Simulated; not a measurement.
# LiTaF6 (R-3):V_Li, thermodynamic levels from a 64-atom cell

Wanted: the transition levels of a vacancy in LiTaF6 (R-3), from a cell of 64 host atoms with 1 Li taken out.

Method: place-levels on PBEsol runs: charge-transition levels and formation energies with image-charge correction and potential alignment at the atomic sites.

### Step 1. The structure

The cell holds 63 atoms: 7 Li, 8 Ta and 48 F. Cell: a = 11.134 Å, b = 11.134 Å, c = 11.134 Å, α = 60.0°, β = 60.0°, γ = 60.0°. It derives from LiTaF6 (space group R-3). Nearest the centre at fractional (0.250, 0.750, 0.750): F28 at 2.03 Å, F30 at 2.03 Å, F29 at 2.03 Å, F26 at 2.03 Å, F31 at 2.03 Å, F27 at 2.03 Å, Ta2 at 3.94 Å, Ta49 at 3.94 Å.

Known beforehand: the electronic dielectric constant, 2.05, and the static one, 6.02, from a response run on this crystal (DFPT, PBEsol) at that run's own cell.

The cell's shortest repeat is 11.1 Å.

### Step 2. Charge states

A transition level is the Fermi level at which two charge states cost the same, so each charge needs its own total energy, at its own relaxed structure.

Random displacements of about 0.05 Å break the site symmetry at the start, so that the relaxation can reach a distorted minimum if there is one. Forces are taken at one point at (¼, ¼, ¼). The cell holds 1 electron more than the neutral one, with a uniform background that keeps it neutral on the whole.

The sampling was tested on the host first: at the k-points planned (1x1x1 shifted 0.25 0.25 0.25) its energy lies 0.001 eV an atom from the dense-mesh value, under the bound of 0.02 eV set for this test; that bounds the host's error, not the defect's.

One state's input; the others differ in charge, spin, start and seed, and in occupations where the table says so.

qm1.relax/input.yaml reads:

```yaml
crystal:
  lattice:
    - [5.56337654, 3.21201698, 9.09339948]
    - [-5.56337654, 3.21201698, 9.09339948]
    - [0.0, -6.42403385, 9.09339952]
  atoms:
    - { symbol: Li, position: [0.25, 0.25, 0.25] }
    - { symbol: Ta, position: [0.0, 0.0, 0.0] }
    - { symbol: F, position: [0.37582076, 0.12111146, 0.38199118] }
[... 2 atom lines left out ...]
    - { symbol: F, position: [0.12417924, 0.37888854, 0.11800882] }
[... 3 atom lines left out ...]
    - { symbol: Ta, position: [0.0, 0.0, 0.5] }
[... 1 atom line left out ...]
    - { symbol: F, position: [0.12111146, 0.38199118, 0.87582076] }
[... 5 atom lines left out ...]
    - { symbol: Ta, position: [0.0, 0.5, 0.0] }
[... 3 atom lines left out ...]
    - { symbol: F, position: [0.12417924, 0.87888854, 0.11800882] }
[... 3 atom lines left out ...]
    - { symbol: F, position: [0.37582076, 0.62111146, 0.88199118] }
    - { symbol: F, position: [0.12111146, 0.88199118, 0.87582076] }
    - { symbol: F, position: [0.38199118, 0.87582076, 0.62111146] }
    - { symbol: F, position: [0.12417924, 0.87888854, 0.61800882] }
    - { symbol: F, position: [0.37888854, 0.61800882, 0.62417924] }
    - { symbol: F, position: [0.11800882, 0.62417924, 0.87888854] }
[... 9 atom lines left out ...]
    - { symbol: Ta, position: [0.5, 0.0, 0.5] }
[... 1 atom line left out ...]
    - { symbol: F, position: [0.62111146, 0.38199118, 0.87582076] }
[... 2 atom lines left out ...]
    - { symbol: F, position: [0.87888854, 0.11800882, 0.62417924] }
[... 2 atom lines left out ...]
    - { symbol: Ta, position: [0.5, 0.5, 0.0] }
[... 2 atom lines left out ...]
    - { symbol: F, position: [0.88199118, 0.87582076, 0.12111146] }
[... 2 atom lines left out ...]
    - { symbol: F, position: [0.61800882, 0.62417924, 0.37888854] }
[... 1 atom line left out ...]
    - { symbol: Ta, position: [0.5, 0.5, 0.5] }
[... 5 atom lines left out ...]
    - { symbol: F, position: [0.61800882, 0.62417924, 0.87888854] }
  host:
    repeats: [2, 2, 2]
    atoms:
      - { symbol: Li, position: [0.5, 0.5, 0.5] }
      - { symbol: Ta, position: [0.0, 0.0, 0.0] }
      # ... 6 more atoms of the perfect host
total_charge: -1
basis:
  ecutwfc: 420
  xc_grid: 2
hamiltonian:
  xc: pbesol
kpoints:
  mp_grid: { grid: [1, 1, 1], shift: [0.25, 0.25, 0.25] }
scf:
  occupations: { method: fixed }
  max_iter: 60
output:
  forces: true
  charged_corrections:
    epsilon: 2.05
    static_epsilon: 6.02
    defect_position: [0.25, 0.75, 0.75]
relax:
  f_tol: 0.02
  max_steps: 80
  random_displacement: { amplitude: 0.05, seed: 9351 }
checkpoint:
  write: "../qm1.relax.run"
  compress: false
  write_wavefunctions: true
  write_every: 100000
```

The run is started by

```sh
$ dft run input.yaml --threads 4 --pin off --max-ram 7536MiB --backend cpu --events-out ev --progress --plain --runs-dir out
```

Defect states can disperse in a cell of this size, so the energy is taken again at a 2×2×2 shifted mesh, on the relaxed structure.

The run of this state that the levels use, under PBEsol:

qm1.point/input.yaml reads:

```yaml
crystal:
  checkpoint: "../qm1.relax.run"
  host: checkpoint
total_charge: -1
basis:
  ecutwfc: 420
  xc_grid: 2
hamiltonian:
  xc: pbesol
kpoints:
  mp_grid: { grid: [2, 2, 2], shift: [0.5, 0.5, 0.5] }
scf:
  occupations: { method: fermi_dirac, width: 0.01 }
  max_iter: 60
output:
  forces: true
  eigenvalues: true
  charged_corrections:
    epsilon: 2.05
    static_epsilon: 6.02
    defect_position: [0.25, 0.75, 0.75]
  eigenstates: { localisation: true }
  populations: true
  band_densities: [{ bands: [v1, v1] }, { bands: [c1, c1] }]
  write_density: true
  write_potential: true
  volumetric_format: npy
checkpoint:
  read: "../qm1.relax.run"
  write: "../qm1.point.run"
  compress: false
  write_wavefunctions: false
  write_every: 100000
```

Relaxations under PBEsol at one point at (¼, ¼, ¼); times on 4 threads of Arm Neoverse V1, shared host:

```csv
charge,moment (μB),occupations,outcome,steps,largest displacement against the far atoms (Å),time
−1,0,fixed,converged,5,0.16,63 s
0,1,fixed,converged,5,0.04,5.2 min
+1,0,fixed,not converged,-,-,44 s
+1,0,fermi-dirac,converged,4,0.04,1.8 min
+1,2,fixed,not converged,1,-,3.3 min
+1,2,fermi-dirac,converged,5,0.04,4 min
```

Single points under PBEsol at a 2×2×2 shifted mesh; times on 4 threads of Arm Neoverse V1, shared host:

```csv
charge,moment (μB),occupations,outcome,time
−1,0,fermi-dirac,converged,77 s
0,1,fermi-dirac,converged,3.9 min
+1,0,fermi-dirac,converged,92 s
+1,2,fermi-dirac,converged,4 min
```

Distances (Å) from the ideal centre to the nearest atoms after relaxation with PBEsol:

```csv
charge,moment (μB),1.,2.,3.,4.,5.,6.
−1,0,F 2.09,F 2.09,F 2.09,F 2.10,F 2.10,F 2.10
0,1,F 2.06,F 2.06,F 2.06,F 2.07,F 2.07,F 2.07
+1,0,F 2.05,F 2.05,F 2.05,F 2.06,F 2.06,F 2.06
+1,2,F 2.05,F 2.05,F 2.05,F 2.05,F 2.06,F 2.06
```

### Step 3. Levels against the band edges, PBEsol

A charged cell interacts with its images and the background, and its potential has another zero than the host's. place-levels removes the first by a point-charge model, screened by the static dielectric constant since the ions have relaxed around the charge, and the second by comparing potentials at atoms far from the defect.

The host is a run of the defect-free crystal in the same cutoffs, grids and k-points, so that basis and sampling errors cancel in part in the differences. Its band edges come from a run of the primitive cell that searches the zone for them. Chemical potentials are energies per atom of Li (bcc), run with the same functional and cutoff.

levels.point.yaml reads:

```yaml
host:
  run: host.point.run
  levels_from: { run: edges.point.run }
states: [qm1.point.run, q0_M1.point.run, qp1.point.run, qp1_M2.point.run]
geometry_from:
  qm1.point.run: qm1.relax.run
  q0_M1.point.run: q0_M1.relax.run
  qp1.point.run: qp1.relax_smeared.run
  qp1_M2.point.run: qp1_M2.relax_smeared.run
  host.point.run: host.relax.run
chemical_potentials:
  Li:
    energy: -202.99658
    dataset: "<sha256 of the dataset>"
epsilon: 2.05
static_epsilon: 6.02
vertical:
  - { from: qm1.point.run, to: qm1.point_neutral.run }
  - { from: qp1.point.run, to: qp1.point_neutral.run }
  - { from: qp1_M2.point.run, to: qp1_M2.point_neutral.run }
```

The run is started by

```sh
$ dft place-levels levels.point.yaml -- --threads 4 --pin off --max-ram 7536MiB
```

Numbers of over 12 decimals in the logs are rounded to 6 here.

Log:

```text
[... repeated set-up lines and file paths are left out, and long positions are rounded to six places ...]
(+1/0) 0.000 eV above the valence edge (-0.218 eV without the band-filling correction), 6.348 eV under the conduction edge
(0/-1) 0.416 eV above the valence edge, 5.932 eV under the conduction edge
formation energy of charge +1: +7.931 eV with the Fermi level at the valence edge
formation energy of charge 0: +7.931 eV with the Fermi level at the valence edge
formation energy of charge -1: +8.347 eV with the Fermi level at the valence edge
vertical -1 to 0: no energy, since no alignment is typed
  the change from vertical[0].from (qm1.point.run) to vertical[0].to (qm1.point_neutral.run): by its potential at epsilon 2.05 it is spread over the cell along a vector, with an rms radius of about 7.6 Å (4.4 4.4 4.4 Å across the planes of the cell's [...]
vertical +1 to 0: no energy, since no alignment is typed
  the change from vertical[1].from (qp1.point.run) to vertical[1].to (qp1.point_neutral.run): by its potential at epsilon 2.05 it is spread over the cell along a vector, with an rms radius of about 7.6 Å (4.4 4.4 4.4 Å across the planes of the cell's [...]
vertical +1 to 0: no energy, since no alignment is typed
  the change from vertical[2].from (qp1_M2.point.run) to vertical[2].to (qp1_M2.point_neutral.run): by its potential at epsilon 2.05 it is spread over the cell along a vector, with an rms radius of about 7.6 Å (4.4 4.4 4.4 Å across the planes of the cell's [...]
  edges by pbesol of host.levels_from (edges.point.run), its mesh sampled to repeats of 33.38 Å (the valence edge +0.023 eV and the conduction edge -0.011 eV from those of the host's own run), gap 6.348 eV; the host is sampled to repeats of 22.25 Å
  the defect's cells are sampled to repeats of 22.25 Å, like sampling
  charge +1: -118358.9711 eV with its correction of +0.052 eV, at epsilon 6.02, aligned at sites: -0.2966 eV, mean over 27 atomic sites at or beyond 5.56 Å from the defect at [0.2500, 0.7500, 0.7500], with +0.000000 for the charge's moments and without [...]
  states[3] (qp1_M2.point.run): levels filled in part (TS 0.013 eV): its energy is of no whole electron's
  charge 0: +0.000 eV for its dipole among its images, +0.000 omitted
  states[1] (q0_M1.point.run): levels filled in part (TS 0.010 eV): its energy is of no whole electron's
  charge -1: -118360.6902 eV with its correction of +0.434 eV, at epsilon 6.02, aligned at sites: -0.0856 eV, mean over 27 atomic sites at or beyond 5.56 Å from the defect at [0.2500, 0.7500, 0.7500], with +0.000000 for the charge's moments and without [...]
  charge +1: states[2] (qp1.point.run) stands 0.031 eV higher, with a moment of 0.00 μB against 2.00
  states[2] (qp1.point.run): levels filled in part (TS 0.031 eV): its energy is of no whole electron's
  of states[3] (qp1_M2.point.run): it parts from the run at its places by a charge that spreads by about 4.4 Å along one vector (1.6 Å or more is wide), by its potential at epsilon 2.05, taken for that of held ions (one typed too small widens it), where the [...]
  of states[1] (q0_M1.point.run): its alignment with the host at atomic sites is doubtful: the mean over the far sites moves by +0.0627 eV from their farther parts to their nearer, more than 0.05 eV. [...]
  of states[0] (qm1.point.run): it parts from the run at its places by a charge that spreads by about 4.4 Å along one vector (1.6 Å or more is wide), by its potential at epsilon 2.05, taken for that of held ions (one typed too small widens it), where the cell [...]
  of states[2] (qp1.point.run): it parts from the run at its places by a charge that spreads by about 4.4 Å along one vector (1.6 Å or more is wide), by its potential at epsilon 2.05, taken for that of held ions (one typed too small widens it), where the cell [...]
  of vertical[0].from (qm1.point.run): it parts from the run at its places by a charge that spreads by about 4.4 Å along one vector (1.6 Å or more is wide), by its potential at epsilon 2.05, taken for that of held ions (one typed too small widens it), where [...]
  vertical[0].to (qm1.point_neutral.run): levels filled in part (TS 0.010 eV): its energy is of no whole electron's
  vertical[1].from (qp1.point.run): levels filled in part (TS 0.031 eV): its energy is of no whole electron's
  of vertical[1].from (qp1.point.run): it parts from the run at its places by a charge that spreads by about 4.4 Å along one vector (1.6 Å or more is wide), by its potential at epsilon 2.05, taken for that of held ions (one typed too small widens it), where [...]
  vertical[1].to (qp1.point_neutral.run): levels filled in part (TS 0.010 eV): its energy is of no whole electron's
  vertical[2].from (qp1_M2.point.run): levels filled in part (TS 0.013 eV): its energy is of no whole electron's
  of vertical[2].from (qp1_M2.point.run): it parts from the run at its places by a charge that spreads by about 4.4 Å along one vector (1.6 Å or more is wide), by its potential at epsilon 2.05, taken for that of held ions (one typed too small widens it), [...]
  vertical[2].to (qp1_M2.point_neutral.run): levels filled in part (TS 0.010 eV): its energy is of no whole electron's
```

Elapsed: 0.48 s, on 4 threads of Arm Neoverse V1, shared host.

Under PBEsol the gap is 6.35 eV, (+1/0) 0.00 (with band filling), (0/−1) 0.42 eV.

Levels between the charges placed, in eV above the valence top:

```csv
,gap (eV),(+1/0),(0/−1)
PBEsol,6.35,0.00,0.42
```

Corrections by state:

```csv
charge,moment (μB),image terms and alignment (eV),band filling (eV),ε used,"over the lowest of its charge, as the program ranks them, band filling apart (eV)"
+1,2.0,0.052,-0.218,6.02,0.000
0,1.0,0.000,-,-,0.000
−1,0.0,0.434,-,6.02,0.000
+1,0.0,0.051,-,6.02,0.031
```

The charged structures listed were also run neutral, and place-levels reads from each pair, by the potential or the spins, how wide the charge is by which they differ; that can be the carrier of either run.

```csv
charge,rms radius (Å),spread where it is widest against the cell (Å),wide from (Å),reading
+1,7.6,4.39,1.57,wide
−1,7.6,4.39,1.57,wide
```

The neutral runs of these pairs need not share the spin of the lowest neutral state, and very wide values only mean spread over the cell.

From the program's caveats on the states, each cut to its opening words:

- charge +1 (2 μB), −1, +1: it parts from the run at its places by a charge that spreads by about 4.4 Å along one vector (1.6 Å or more is wide), by its potential at epsilon 2.05, taken [...]
- charge +1 (2 μB): a band-filling correction moves a carrier to the host's band edge, which changes its energy by -0.218 eV
- charge 0 (1 μB): its alignment with the host at atomic sites is doubtful: the mean over the far sites moves by +0.0627 eV from their farther parts to their nearer, more than [...]
- charge −1: its alignment with the host at atomic sites is doubtful: the mean over the far sites moves by +0.5987 eV from their farther parts to their nearer, more than [...]
- charge +1: its alignment with the host at atomic sites is doubtful: the mean over the far sites moves by -0.0565 eV from their farther parts to their nearer, more than [...]

Chemical potentials of the elements' reference phases, run alike. Formation energies (elemental references), with the Fermi level at the valence top and at the conduction bottom (gap 6.35 eV):

```csv
charge,at valence top (eV),at conduction bottom (eV),correction included (eV)
+1,7.93,14.28,-0.17
0,7.93,7.93,0.00
−1,8.35,2.00,0.43
```

| Fermi level (eV) | lowest formation energy (eV) |
| --- | --- |
| 0.00 | 7.93 |
| 0.58 | 7.77 |
| 1.15 | 7.19 |
| 1.73 | 6.62 |
| 2.31 | 6.04 |
| 2.88 | 5.46 |
| 3.47 | 4.88 |
| 4.04 | 4.31 |
| 4.62 | 3.73 |
| 5.20 | 3.15 |
| 5.77 | 2.58 |
| 6.35 | 2.00 |

### Step 4. place-levels, r2SCAN

r2SCAN on the same structure is run to see how far the result rests on the functional, though not on the errors that semilocal functionals share; the sampling changes too, to one point at (¼, ¼, ¼), so differences hold both changes.

qm1.r2scan/input.yaml, as its differences from qm1.point/input.yaml of step 2:

```diff
@@ -5,8 +5,8 @@
 basis:
-  ecutwfc: 420
+  ecutwfc: 500
   xc_grid: 2
 hamiltonian:
-  xc: pbesol
+  xc: r2scan
 kpoints:
-  mp_grid: { grid: [2, 2, 2], shift: [0.5, 0.5, 0.5] }
+  mp_grid: { grid: [1, 1, 1], shift: [0.25, 0.25, 0.25] }
 scf:
@@ -28,4 +28,3 @@
 checkpoint:
-  read: "../qm1.relax.run"
-  write: "../qm1.point.run"
+  write: "../qm1.r2scan.run"
   compress: false
```

It took 39 s on 4 threads; peak memory 2.5 GiB.

levels.r2scan.yaml reads:

```yaml
host:
  run: host.r2scan.run
states: [qm1.r2scan.run, q0_M1.r2scan.run, qp1.r2scan.run, qp1_M2.r2scan.run]
geometry_from:
  qm1.r2scan.run: qm1.relax.run
  q0_M1.r2scan.run: q0_M1.relax.run
  qp1.r2scan.run: qp1.relax_smeared.run
  qp1_M2.r2scan.run: qp1_M2.relax_smeared.run
  host.r2scan.run: host.relax.run
chemical_potentials:
  Li:
    energy: -205.1324
    dataset: "<sha256 of the dataset>"
```

The run is started by

```sh
$ dft place-levels levels.r2scan.yaml -- --threads 4 --pin off --max-ram 7536MiB
```

Log:

```text
[...]
(0/-1) 0.436 eV above the valence edge, 6.510 eV under the conduction edge
formation energy of charge +1: +8.655 eV with the Fermi level at the valence edge
formation energy of charge 0: +8.655 eV with the Fermi level at the valence edge
formation energy of charge -1: +9.091 eV with the Fermi level at the valence edge
  edges by r2scan, gap 6.946 eV; the host is sampled to repeats of 11.13 Å
[... the lines on each state left out ...]
```

It took 0.26 s on 4 threads.

Under r2SCAN the gap is 6.95 eV, (+1/0) 0.00 (with band filling), (0/−1) 0.44 eV; the stage before (PBEsol, at other k-points) gave a gap of 6.35 eV and levels within 0.02 eV of these.

### Step 5. Side by side

Levels between neighbouring charges, in eV above each run's own valence top:

```csv
,gap (eV),(+1/0),(0/−1),CPU time a state at this stage (restarts are quicker than cold starts)
"PBEsol, 2×2×2 shifted mesh",6.35,0.00,0.42,10 min
"r2SCAN on PBEsol structures, (¼, ¼, ¼)",6.95,0.00,0.44,7.6 min
```

### Step 6. Summary of results

| Quantity | Value |
| --- | --- |
| gap of the host | 6.35 eV (PBEsol) |
| level (plus 1/0) | 0.00 eV above the valence top (-0.22 eV above the valence top without the band-filling term) |
| level (0/minus 1) | 0.42 eV above the valence top |
| lowest of the charges placed, just above the valence top (0.02 eV) | 0 |
| lowest of the charges placed, just below the conduction bottom (0.02 eV) | −1 |
| lowest formation energy at mid-gap of the charges run, elemental references | 5.17 eV |

What this shows: Of the charges placed (−1, 0 and +1), the lowest changes at 0.42 eV (0/−1) above the valence top, in a gap of 6.35 eV. (0/−1) lies nearer to a band edge than the share of the finite-size correction in it (0.43 eV), and that correction holds for a localised charge alone. Charges below −1 were not placed, so these runs say nothing of levels that involve them. States placed: +1 at 2 μB and 0 μB; 0 at 1 μB; −1 at 0 μB. Other spin states or structures, where not listed, weren't placed. The program finds carriers beyond a band edge of the host and adds a band-filling term at charge +1 (-0.22 eV); steps to such a charge show no bound level, and a defect level inside a band would be read the same way. The program doubts the alignment of potentials for at least one state, a sign that the cell is small. Limits: PBEsol makes the gap too small and tends to spread out bound carriers; where a gas molecule sets a chemical potential or the host's formation energy, its binding is uncorrected; spin–orbit coupling, which can matter with heavy atoms, is left out.

[Logs are printed without paths, hosts, clocks, repeated set-up lines and the standing remarks that a program may print on its own settings, such as how far it seeks lower states.]

[Hosts, paths, dates, database ids (printed as entryN), source tags and the programs' standing remarks are cut or masked in the printed files.]

[Where a table of states has a column of steps, it counts the stored structures, which are thinned; the runs took as many ionic steps or more.]

[A defect's name tells the site on which it was built; relaxed atoms can leave that site.]

[For some hosts the program warned that the k-mesh of the response run may be too coarse for force constants and the static dielectric constant; such warnings are not shown here.]
